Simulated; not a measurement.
**P_i (4-fold void) (−2) in a 54-atom cell of BP (F-43m)**

How does the lattice of BP (F-43m) respond to P_i (4-fold void) at charge −2, and which states lie at the filling edge? The model is a cell of 54 host atoms with 1 P put in.

Calculated with an electronic-structure code; plane-wave PAW DFT, r2SCAN; relaxation and single points of a defect supercell at fixed charge in a uniform background.

## (1) The starting structure

The cell holds 55 atoms: 27 B and 28 P. Its edges and angles: a = 9.623 Å, b = 9.623 Å, c = 9.623 Å, α = 60.0°, β = 60.0°, γ = 60.0°. It derives from BP (space group F-43m). Nearest the centre at fractional (0.750, 0.083, 0.750): P55 at 0.00 Å, B41 at 1.96 Å, B5 at 1.96 Å, B37 at 1.96 Å, B47 at 1.96 Å, P52 at 2.27 Å, P36 at 2.27 Å, P54 at 2.27 Å. The cell carries charge −2.

Known beforehand: the electronic dielectric constant, 9.31, and the static one, 9.42, computed on the host (DFPT, PBEsol, on the r2SCAN cell), and a cell off the functional's own equilibrium shifts the ionic part.

The cell's shortest repeat is 9.6 Å.

Spin is on, and the cell's moment is fixed at 1 μB.

## (2) Relaxing the atoms, r2SCAN

Each atom starts 0.05 Å or so off its site in a random direction: a symmetric start keeps its symmetry, and would miss off-centre moves and Jahn–Teller distortions. Forces are taken on a 2×2×2 shifted mesh. The cell holds 2 electrons more than the neutral one, with a uniform background that keeps it neutral on the whole. The electron count is odd, so at least one spin is unpaired; this run locks the moment at 1 μB.

Contents of qm2_M1.relax/input.yaml:

```yaml
crystal:
  lattice:
    - [0.0, 6.80455623, 6.80455623]
    - [6.80455623, 0.0, 6.80455623]
    - [6.80455623, 6.80455623, 0.0]
  atoms:
    - { symbol: B, position: [0.0, 0.0, 0.0] }
    - { symbol: P, position: [0.25, 0.25, 0.25] }
    - { symbol: B, position: [0.0, 0.0, 0.33333333] }
    - { symbol: P, position: [0.25, 0.25, 0.58333333] }
    - { symbol: B, position: [0.0, 0.0, 0.66666667] }
    - { symbol: P, position: [0.25, 0.25, 0.91666667] }
    - { symbol: B, position: [0.0, 0.33333333, 0.0] }
    - { symbol: P, position: [0.25, 0.58333333, 0.25] }
    - { symbol: B, position: [0.0, 0.33333333, 0.33333333] }
    - { symbol: P, position: [0.25, 0.58333333, 0.58333333] }
    - { symbol: B, position: [0.0, 0.33333333, 0.66666667] }
    - { symbol: P, position: [0.25, 0.58333333, 0.91666667] }
    - { symbol: B, position: [0.0, 0.66666667, 0.0] }
    - { symbol: P, position: [0.25, 0.91666667, 0.25] }
    - { symbol: B, position: [0.0, 0.66666667, 0.33333333] }
    - { symbol: P, position: [0.25, 0.91666667, 0.58333333] }
    - { symbol: B, position: [0.0, 0.66666667, 0.66666667] }
    - { symbol: P, position: [0.25, 0.91666667, 0.91666667] }
    - { symbol: B, position: [0.33333333, 0.0, 0.0] }
    - { symbol: P, position: [0.58333333, 0.25, 0.25] }
    - { symbol: B, position: [0.33333333, 0.0, 0.33333333] }
    - { symbol: P, position: [0.58333333, 0.25, 0.58333333] }
    - { symbol: B, position: [0.33333333, 0.0, 0.66666667] }
    - { symbol: P, position: [0.58333333, 0.25, 0.91666667] }
    - { symbol: B, position: [0.33333333, 0.33333333, 0.0] }
    - { symbol: P, position: [0.58333333, 0.58333333, 0.25] }
    - { symbol: B, position: [0.33333333, 0.33333333, 0.33333333] }
    - { symbol: P, position: [0.58333333, 0.58333333, 0.58333333] }
    - { symbol: B, position: [0.33333333, 0.33333333, 0.66666667] }
    - { symbol: P, position: [0.58333333, 0.58333333, 0.91666667] }
    - { symbol: B, position: [0.33333333, 0.66666667, 0.0] }
    - { symbol: P, position: [0.58333333, 0.91666667, 0.25] }
    - { symbol: B, position: [0.33333333, 0.66666667, 0.33333333] }
    - { symbol: P, position: [0.58333333, 0.91666667, 0.58333333] }
    - { symbol: B, position: [0.33333333, 0.66666667, 0.66666667] }
    - { symbol: P, position: [0.58333333, 0.91666667, 0.91666667] }
    - { symbol: B, position: [0.66666667, 0.0, 0.0] }
    - { symbol: P, position: [0.91666667, 0.25, 0.25] }
    - { symbol: B, position: [0.66666667, 0.0, 0.33333333] }
    - { symbol: P, position: [0.91666667, 0.25, 0.58333333] }
    - { symbol: B, position: [0.66666667, 0.0, 0.66666667] }
    - { symbol: P, position: [0.91666667, 0.25, 0.91666667] }
    - { symbol: B, position: [0.66666667, 0.33333333, 0.0] }
    - { symbol: P, position: [0.91666667, 0.58333333, 0.25] }
    - { symbol: B, position: [0.66666667, 0.33333333, 0.33333333] }
    - { symbol: P, position: [0.91666667, 0.58333333, 0.58333333] }
    - { symbol: B, position: [0.66666667, 0.33333333, 0.66666667] }
    - { symbol: P, position: [0.91666667, 0.58333333, 0.91666667] }
    - { symbol: B, position: [0.66666667, 0.66666667, 0.0] }
    - { symbol: P, position: [0.91666667, 0.91666667, 0.25] }
    - { symbol: B, position: [0.66666667, 0.66666667, 0.33333333] }
    - { symbol: P, position: [0.91666667, 0.91666667, 0.58333333] }
    - { symbol: B, position: [0.66666667, 0.66666667, 0.66666667] }
    - { symbol: P, position: [0.91666667, 0.91666667, 0.91666667] }
    - { symbol: P, position: [0.75, 0.083333, 0.75] }
  host:
    repeats: [3, 3, 3]
    atoms:
      - { symbol: B, position: [0.0, 0.0, 0.0] }
      - { symbol: P, position: [0.75, 0.75, 0.75] }
total_charge: -2
basis:
  ecutwfc: 500
  xc_grid: 2
hamiltonian:
  xc: r2scan
  pseudopotentials: { kind: paw, paw: { folder: soft_1 } }
kpoints:
  mp_grid: { grid: [2, 2, 2], shift: [0.5, 0.5, 0.5] }
magnetization:
  spin_polarized: true
  initial_magnetization: 1
  spin_locking: { lock_magnetization: hard }
scf:
  occupations: { method: fixed }
  max_iter: 80
output:
  forces: true
  charged_corrections:
    epsilon: 9.31
    static_epsilon: 9.42
    defect_position: [0.75, 0.083333, 0.75]
relax:
  f_tol: 0.02
  max_steps: 80
  random_displacement: { amplitude: 0.05, seed: 5218 }
checkpoint:
  write: "../qm2_M1.relax.run"
  compress: false
  write_wavefunctions: true
  write_every: 100000
```

On the command line:

```bash
dft run input.yaml --threads 4 --pin off --max-ram 7536MiB --backend cpu --events-out ev --progress --plain --runs-dir out
```

Numbers of over 12 decimals in the logs are rounded to 6 here.

The log of the run:

```text
[... repeated set-up lines and file paths are left out, and long positions are rounded to six places ...]
Warning: This run holds its total moment fixed (magnetization.spin_locking.lock_magnetization: hard) and mixes its density by anderson or broyden (scf.mixing.algorithm, typed or taken by auto). [...]
Engine: dft, aarch64-unknown-linux-gnu
Pseudopotentials: kind: paw
Pseudopotential: B, paw, valence charge 3, recommended cutoff 500 eV (meta_gga), soft_1/B.paw
Pseudopotential: P, paw, valence charge 5, recommended cutoff 500 eV (meta_gga), soft_1/P.paw
Functional definition: r2SCAN
  parameter k0 = 0.174
  parameter k1 = 0.065
  parameter a1 = 4.9479
  exchange = r2scan_x(k0 = k0, k1 = k1, a1 = a1)
  correlation = r2scan_c
Crystal: 55 atoms, lattice volume = 630.129 Å³
Basis set: ecut = 500 eV, 16049 PW (Γ), exchange–correlation on 144×144×144 points (8 copies of the dense FFT grid, shifted against one another)
Bands: 167, of which v1, the nominal top of the filled ones, is band 112 counted from 1 (111 counted from 0)
Symmetry: 1 space group operations
k-points: 4 of 8 (time reversal used)
Non-local potential: B, projectors of the file, l = 0: 2, l = 1: 2, l = 2: 1
Non-local potential: P, projectors of the file, l = 0: 2, l = 1: 2, l = 2: 1
PAW form: soft (Blöchl's): semilocal exchange-correlation on the pseudo side does not see the compensation charge
PAW frozen core: B, regenerated for the run's functional (the file was generated under x = pbe(κ = 0.804, μ = 0.219515), c = pbe(β = 0.066725))
PAW frozen core: P, regenerated for the run's functional (the file was generated under x = pbe(κ = 0.804, μ = 0.219515), c = pbe(β = 0.066725))
PAW one-centre angular grid: B, 302 points (default); XC on 223 of its mesh's 2233 points in the sphere
PAW one-centre angular grid: P, 302 points (default); XC on 160 Gauss nodes
Initial density: superposition of atomic densities (chi_scale 0.1, normalization cell)
Starting moments: Σ|m| = 1 μB on 55 of 55 sites
Initial wavefunctions: pseudopotential atomic-orbital guess
Functional: x = r2scan, c = r2scan; τ floored in thin density (d = 2e-4 eV/Å³)
SCF iter   1: F=—  HF=-25482.976308 eV  |F-HF|=—  |Δ(HF+E_count)|=         —  Δρ=4.16e-2 (↑4.14e-2 ↓4.16e-2)  dr2=4.65e1  dr2_τ=1.47e0  dr2_m=1.02e-2  M=1.000 μB ∫|m|=1.000 μB  β_m=1.20  ethr=3.10e-3  ⟨swp⟩=6.2  Hψ=4820  notcnv=0  defer=413
preconditioner: auto → Resta (q_TF=auto, 2.295 Å⁻¹)  ε∞=4.5  [insulator: Δε(μ)=0.020 eV  Ē_g=11.733 eV  n_scr=136 (ndim 8)  ℏωp=22.1 eV  f_vac=0.000  ε∞_Penn≈4.5]
spin=Collinear: Resta preconditioning applied to the charge; magnetization (m = ρ↑ − ρ↓) channel mixes plain (no charge-response kernel on spin).
SCF iter   2: F=—  HF=-25477.080699 eV  |F-HF|=—  |Δ(HF+E_count)|=    5.90e0  Δρ=2.87e-2 (↑2.87e-2 ↓2.86e-2)  dr2=2.09e1  dr2_τ=4.49e-2  dr2_m=8.04e-4  M=1.000 μB ∫|m|=1.041 μB  β_m=1.20  ethr=3.10e-3  ⟨swp⟩=2.0  Hψ=2079  notcnv=0  defer=411  κ⁻¹=1.0e0(r=1)
SCF iter   3: F=—  HF=-25473.817479 eV  |F-HF|=—  |Δ(HF+E_count)|=    3.26e0  Δρ=1.02e-2 (↑1.01e-2 ↓1.02e-2)  dr2=2.33e0  dr2_τ=1.02e-2  dr2_m=2.44e-4  M=1.000 μB ∫|m|=1.145 μB  β_m=1.20  ethr=3.10e-3  ⟨swp⟩=2.4  Hψ=1887  notcnv=0  defer=414  κ⁻¹=6.8e-2(r=2)
SCF iter   4: F=—  HF=-25473.717417 eV  |F-HF|=—  |Δ(HF+E_count)|=   1.00e-1  Δρ=5.03e-3 (↑5.03e-3 ↓5.02e-3)  dr2=6.35e-1  dr2_τ=2.10e-3  dr2_m=9.09e-5  M=1.000 μB ∫|m|=1.136 μB  β_m=1.20  ethr=1.05e-3  ⟨swp⟩=3.0  Hψ=1678  notcnv=0  defer=427  κ⁻¹=6.5e-3(r=3)
SCF iter   5: F=—  HF=-25473.687959 eV  |F-HF|=—  |Δ(HF+E_count)|=   2.95e-2  Δρ=8.90e-4 (↑8.90e-4 ↓8.90e-4)  dr2=1.30e-2  dr2_τ=3.59e-4  dr2_m=1.00e-4  M=1.000 μB ∫|m|=1.086 μB  β_m=1.20  ethr=2.85e-4  ⟨swp⟩=3.0  Hψ=1851  notcnv=0  defer=428  κ⁻¹=1.0e-4(r=4)
SCF iter   6: F=—  HF=-25473.692641 eV  |F-HF|=—  |Δ(HF+E_count)|=   4.68e-3  Δρ=5.63e-4 (↑5.62e-4 ↓5.63e-4)  dr2=3.80e-3  dr2_τ=1.09e-4  dr2_m=6.95e-6  M=1.000 μB ∫|m|=1.107 μB  β_m=1.20  ethr=5.83e-6  ⟨swp⟩=3.0  Hψ=1872  notcnv=0  defer=428  κ⁻¹=3.6e-5(r=5)
SCF iter   7: F=—  HF=-25473.694179 eV  |F-HF|=—  |Δ(HF+E_count)|=   1.54e-3  Δρ=2.49e-4 (↑2.44e-4 ↓2.49e-4)  dr2=7.67e-4  dr2_τ=1.98e-5  dr2_m=5.69e-6  M=1.000 μB ∫|m|=1.111 μB  β_m=1.20  ethr=1.70e-6  ⟨swp⟩=2.5  Hψ=2281  notcnv=0  defer=428  κ⁻¹=1.8e-5(r=6)
SCF iter   8: F=—  HF=-25473.694760 eV  |F-HF|=—  |Δ(HF+E_count)|=   5.82e-4  Δρ=5.42e-5 (↑5.42e-5 ↓5.28e-5)  dr2=6.00e-5  dr2_τ=3.73e-7  dr2_m=1.16e-6  M=1.000 μB ∫|m|=1.107 μB  β_m=1.20  ethr=3.44e-7  ⟨swp⟩=2.1  Hψ=1839  notcnv=0  defer=428  κ⁻¹=2.2e-6(r=7)
SCF iter   9: F=—  HF=-25473.694779 eV  |F-HF|=—  |Δ(HF+E_count)|=   1.89e-5  Δρ=1.87e-5 (↑1.86e-5 ↓1.87e-5)  dr2=6.73e-6  dr2_τ=1.96e-7  dr2_m=1.19e-7  M=1.000 μB ∫|m|=1.105 μB  β_m=1.20  ethr=4.48e-9  ⟨swp⟩=6.0  Hψ=4601  notcnv=0  κ⁻¹=5.1e-7(r=8)
SCF iter  10: F=-25473.694774 eV  HF=-25473.694776 eV  |F-HF|=2.46e-6  |Δ(HF+E_count)|=   2.92e-6  Δρ=8.56e-6 (↑8.02e-6 ↓8.56e-6)  dr2=1.06e-6  dr2_τ=9.98e-8  dr2_m=1.93e-8  M=1.000 μB ∫|m|=1.105 μB  ethr=3.02e-9  ⟨swp⟩=4.8  Hψ=3254  notcnv=0
SCF 1 converged in 10 iterations: F = -25473.694774 eV  dr2 = 1.06e-6
  greatest PAW one-centre occupation: 0.844 electrons in one spin orbital (limit 2), on the P atom at site 54 (counted from 0), in its partial waves of l = 0
relax step   1: F+E_penalty+E_count = -25473.69477360 eV  Δ(F+E_penalty+E_count) = +0.000e0 eV  max|allowed force component| = 2.844e0 eV/Å  Δτ_max = 0.0000 Å  (10 SCF iters, dr2 threshold 1.00e-5 eV, accepted)
[... the SCF cycles and remarks between the steps are left out from here to the last step ...]
relax step   2: F+E_penalty+E_count = -25475.29922829 eV  Δ(F+E_penalty+E_count) = -1.604e0 eV  max|allowed force component| = 1.601e0 eV/Å  Δτ_max = 0.0734 Å  (7 SCF iters, dr2 threshold 1.00e-4 eV, accepted)
relax step   3: F+E_penalty+E_count = -25476.09396008 eV  Δ(F+E_penalty+E_count) = -7.947e-1 eV  max|allowed force component| = 7.702e-1 eV/Å  Δτ_max = 0.2000 Å  (7 SCF iters, dr2 threshold 1.00e-4 eV, accepted)
relax step   4: F+E_penalty+E_count = -25476.35874851 eV  Δ(F+E_penalty+E_count) = -2.648e-1 eV  max|allowed force component| = 1.416e0 eV/Å  Δτ_max = 0.0931 Å  (8 SCF iters, dr2 threshold 1.00e-4 eV, accepted)
relax step   5: F+E_penalty+E_count = -25476.90596950 eV  Δ(F+E_penalty+E_count) = -5.472e-1 eV  max|allowed force component| = 2.255e0 eV/Å  Δτ_max = 0.1950 Å  (8 SCF iters, dr2 threshold 1.00e-4 eV, accepted)
relax step   6: F+E_penalty+E_count = -25477.77275863 eV  Δ(F+E_penalty+E_count) = -8.668e-1 eV  max|allowed force component| = 2.554e0 eV/Å  Δτ_max = 0.1939 Å  (8 SCF iters, dr2 threshold 1.00e-4 eV, accepted)
[...]
relax step  17: F+E_penalty+E_count = -25479.90937902 eV  Δ(F+E_penalty+E_count) = +2.854e-4 eV  max|allowed force component| = 4.583e-2 eV/Å  Δτ_max = 0.0052 Å  (8 SCF iters, rejected (line search))
SCF iter   1: F=—  HF=-25479.910539 eV  |F-HF|=—  |Δ(HF+E_count)|=         —  Δρ=1.08e-4 (↑1.06e-4 ↓1.08e-4)  dr2=2.06e-4  dr2_τ=3.44e-5  dr2_m=1.38e-7  M=1.000 μB ∫|m|=1.021 μB  β_m=1.20  ethr=9.86e-7  ⟨swp⟩=5.0  Hψ=2724  notcnv=0  defer=428
SCF iter   2: F=—  HF=-25479.910615 eV  |F-HF|=—  |Δ(HF+E_count)|=   7.63e-5  Δρ=8.05e-5 (↑8.01e-5 ↓8.05e-5)  dr2=1.09e-4  dr2_τ=2.66e-7  dr2_m=5.43e-9  M=1.000 μB ∫|m|=1.021 μB  β_m=1.20  ethr=9.24e-8  ⟨swp⟩=2.8  Hψ=2077  notcnv=0  defer=428  κ⁻¹=1.0e0(r=1)
SCF iter   3: F=—  HF=-25479.910597 eV  |F-HF|=—  |Δ(HF+E_count)|=   1.80e-5  Δρ=3.46e-5 (↑3.46e-5 ↓3.43e-5)  dr2=1.76e-5  dr2_τ=5.56e-8  dr2_m=3.46e-9  M=1.000 μB ∫|m|=1.021 μB  β_m=1.20  ethr=4.87e-8  ⟨swp⟩=2.4  Hψ=1677  notcnv=0  defer=426  κ⁻¹=2.5e-1(r=2)
SCF iter   4: F=—  HF=-25479.910392 eV  |F-HF|=—  |Δ(HF+E_count)|=   2.05e-4  Δρ=8.56e-6 (↑8.56e-6 ↓8.43e-6)  dr2=1.59e-6  dr2_τ=2.42e-9  dr2_m=1.08e-9  M=1.000 μB ∫|m|=1.021 μB  β_m=1.20  ethr=7.89e-9  ⟨swp⟩=3.0  Hψ=1832  notcnv=0  defer=425  κ⁻¹=5.5e-3(r=3)
SCF iter   5: F=—  HF=-25479.910392 eV  |F-HF|=—  |Δ(HF+E_count)|=   2.21e-7  Δρ=2.74e-6 (↑2.60e-6 ↓2.74e-6)  dr2=1.30e-7  dr2_τ=3.50e-10  dr2_m=8.71e-10  M=1.000 μB ∫|m|=1.021 μB  β_m=1.20  ethr=7.13e-10  ⟨swp⟩=2.2  Hψ=1670  notcnv=0  defer=425  κ⁻¹=2.5e-4(r=4)
SCF iter   6: F=-25479.910392 eV  HF=-25479.910392 eV  |F-HF|=1.75e-9  |Δ(HF+E_count)|=   5.65e-8  Δρ=1.26e-6 (↑1.26e-6 ↓1.26e-6)  dr2=3.55e-8  dr2_τ=1.22e-10  dr2_m=2.04e-10  M=1.000 μB ∫|m|=1.021 μB  ethr=4.48e-11  ⟨swp⟩=4.0  Hψ=3349  notcnv=0
SCF 18 converged in 6 iterations: F = -25479.910392 eV  dr2 = 3.55e-8
relax step  18: F+E_penalty+E_count = -25479.91039207 eV  Δ(F+E_penalty+E_count) = -7.277e-4 eV  max|allowed force component| = 6.969e-3 eV/Å  Δτ_max = 0.0025 Å  (6 SCF iters, accepted)
NSCF: frozen V_eff on 4 k-points
the band table was solved once a step of the walk had ended and its energy, with any forces and stress, was formed, with the checks that follow a solve (8092 applications of the Hamiltonian). They found nothing against the state; [...]
iter 1 solved again at ethr=1.59e-11 eV; its pass at ethr=3.10e-3 eV (dr2=3.56e-8 eV) is discarded
SCF iter   1: F=—  HF=-25479.910392 eV  |F-HF|=—  |Δ(HF+E_count)|=         —  Δρ=1.26e-6 (↑1.26e-6 ↓1.26e-6)  dr2=3.55e-8  dr2_τ=1.22e-10  dr2_m=2.03e-10  M=1.000 μB ∫|m|=1.021 μB  β_m=1.20  ethr=1.59e-11  ⟨swp⟩=1.0  Hψ=3736  notcnv=0
SCF iter   2: F=-25479.910392 eV  HF=-25479.910392 eV  |F-HF|=3.87e-9  |Δ(HF+E_count)|=   1.75e-9  Δρ=9.44e-7 (↑9.44e-7 ↓9.40e-7)  dr2=1.95e-8  dr2_τ=5.30e-11  dr2_m=1.04e-11  M=1.000 μB ∫|m|=1.021 μB  ethr=1.59e-11  ⟨swp⟩=3.0  Hψ=2299  notcnv=0
SCF 19 converged in 2 iterations: F = -25479.910392 eV  dr2 = 1.95e-8
NSCF: frozen V_eff on 4 k-points
the band table was solved once a step of the walk had ended and its energy, with any forces and stress, was formed, with the checks that follow a solve (4879 applications of the Hamiltonian). They found nothing against the state; [...]
SCF converged after 2 iterations
Stability not checked: this state was not tested for a lower state beside it, because the mixer in use, unlike msr1, does not test its closes by its own steps (another_mixer; see scf.mixing.algorithm and scf.lower_state_search)
Magnetization: 1.0000 μB (112.0000 up, 111.0000 down)
Absolute magnetization: 1.0220 μB (∫|ρ↑−ρ↓|, with the PAW one-centre terms)
Spin contamination: 0.0004 ħ² per cell (⟨S²⟩ above its minimum at these occupations)
Per-site moments (μB) at R_I (Å): [(0.00613376, 0.809118), (0.00574677, 0.808586), (0.00354358, 0.808144), [... 52 left out ...]
Free energy (F): -25479.910392 eV
Harris-Foulkes:  -25479.910392 eV  (|F-HF|=3.87e-9)
Internal energy: -25479.910392 eV  (E = F + TS)
E sigma→0 (E₀):  -25479.910392 eV
Fermi energy:    11.267571 (↑ 11.385118, ↓ 10.292016) eV
--- Per-component energies (eV) ---
  E_band       = 598.136805
  E_kinetic    = 3404.312413
  E_local      = -1676.263952  (includes V_loc(G=0)·N_el)
  E_nonlocal   = 1091.032034
  E_hartree    = 492.773931
  E_xc         = -2843.926204
  E_vxc        = -3059.561243  (∫ρ·V_xc dr)
  E_paw        = -18000.976288  (= ΣΔE_a)
  E_vpaw       = -286.569928  (= ΣTr[D̂ρ^β])
  E_aug_tail   = 0.000007  (compensation charges beyond the density's cutoff)
  E_vtau       = 139.639665  (kinetic-family band-sum trace: ∫τ·v_τ [+ j·A + Jᵃ·Aᵃ] dr)
  E_ewald      = -7943.820810
  E_core_change = -3.041523  (= ΣΔE_core)
  E_smearing   = -0.000000  (= −TS)
  E_closure    = 0.000000  (closes the sum)
  E_deformation_potential = -33.265274  (in the stress; not in F)
  Σ components = -25479.910392   (vs F -25479.910392, Δ=0.00e0)
--- Forces (eV/Å), atoms counted from 1 ---
  atom   1  B     -0.00114950     0.00152136    -0.00065490
  atom   2  P     -0.00119878    -0.00093455    -0.00120412
  [... 2 atoms left out ...]
  atom   5  B     -0.00116028     0.00008725    -0.00010645
  [... 16 atoms left out ...]
  atom  22  P     -0.00120209    -0.00412918    -0.00381625
  [... 1 atom left out ...]
  atom  24  P      0.00121714    -0.00066388    -0.00024982
  [... 11 atoms left out ...]
  atom  36  P      0.00115464     0.00067277    -0.00039287
  atom  37  B     -0.00175313    -0.00119294     0.00009201
  [... 3 atoms left out ...]
  atom  41  B     -0.00346259     0.00302152    -0.00126850
  [... 5 atoms left out ...]
  atom  47  B      0.00063481    -0.00043175    -0.00109164
  [... 4 atoms left out ...]
  atom  52  P      0.00023748     0.00264487    -0.00241219
  [... 1 atom left out ...]
  atom  54  P      0.00121418    -0.00127171    -0.00084764
  atom  55  P     -0.00062743     0.00696511    -0.00040378
  max |Σ_I F_I| component: 2.61e-3 eV/Å
--- Charged-cell corrections in eV (Makov–Payne, q = -2.000 e, ε = 9.420) ---
  F (periodic)     = -25479.910392  (uncorrected; the corrections below are reported, never added to it)
  E_corr1          = +1.029977  (monopole, q²α_M/2εL)
  F Makov-Payne    = -25478.880415  (F + E_corr1; no measured alignment; for a localised charge, not one spread in a band: unchecked)
  no potential alignment in this run, which stands beside a crystal: run the host's input off dft write-host-input, and read the two finished runs by dft place-levels (neither reads a slab, a wire or a sheet, whose cell leaves a vacuum)
--- Band table (eV; the first three rows and the last of 8) ---
  k-point 0 ↑: bands = ["-7.0249", "-6.0252", "-5.4551", "-5.3709", [... 159 left out ...] "16.6493", "16.7001", "16.8023", "16.8838"]
  k-point 1 ↑: bands = ["-6.7625", "-6.2679", "-5.8951", "-5.6449", [... 159 left out ...] "15.9505", "15.9916", "16.0351", "16.0774"]
  [... further k-points left out ...]
--- Relaxed structure (18 steps of the walk, 16 accepted, 0 SCFs on fresh bases) ---
  F+E_penalty+E_count = -25479.91039207 eV   max|allowed force component| = 6.969e-3 eV/Å
  atoms:
    - { symbol: B, position: [0.002655, -0.004158, 0.005284] }
    - { symbol: P, position: [0.249401, 0.245451, 0.254096] }
    [... 2 atoms left out ...]
    - { symbol: B, position: [0.007554, -0.008522, 0.674101] }
    [... 16 atoms left out ...]
    - { symbol: P, position: [0.517809, 0.368504, 0.520221] }
    [... 1 atom left out ...]
    - { symbol: P, position: [0.587747, 0.242002, 0.930090] }
    [... 11 atoms left out ...]
    - { symbol: P, position: [0.585285, 0.910404, 0.924114] }
    - { symbol: B, position: [0.670043, -0.007261, 0.008508] }
    [... 3 atoms left out ...]
    - { symbol: B, position: [0.678402, -0.028694, 0.684808] }
    [... 5 atoms left out ...]
    - { symbol: B, position: [0.690374, 0.320009, 0.694279] }
    [... 4 atoms left out ...]
    - { symbol: P, position: [0.925075, 0.901596, 0.591387] }
    [... 1 atom left out ...]
    - { symbol: P, position: [0.920265, 0.910533, 0.922917] }
    - { symbol: P, position: [0.707964, 0.178319, 0.599543] }
```

Wall time 16 min (4 threads of Arm Neoverse V1, shared host); peak memory 3.6 GiB; 63 min of CPU time.

(Continued in part 2 of 2.)

[Logs are printed without paths, hosts, clocks, repeated set-up lines and the standing remarks that a program may print on its own settings, such as how far it seeks lower states.]

[Hosts, paths, dates, database ids (printed as entryN), source tags and the programs' standing remarks are cut or masked in the printed files.]

[A defect's name tells the site on which it was built; relaxed atoms can leave that site.]

[For some hosts the program warned that the k-mesh of the response run may be too coarse for force constants and the static dielectric constant; such warnings are not shown here.]
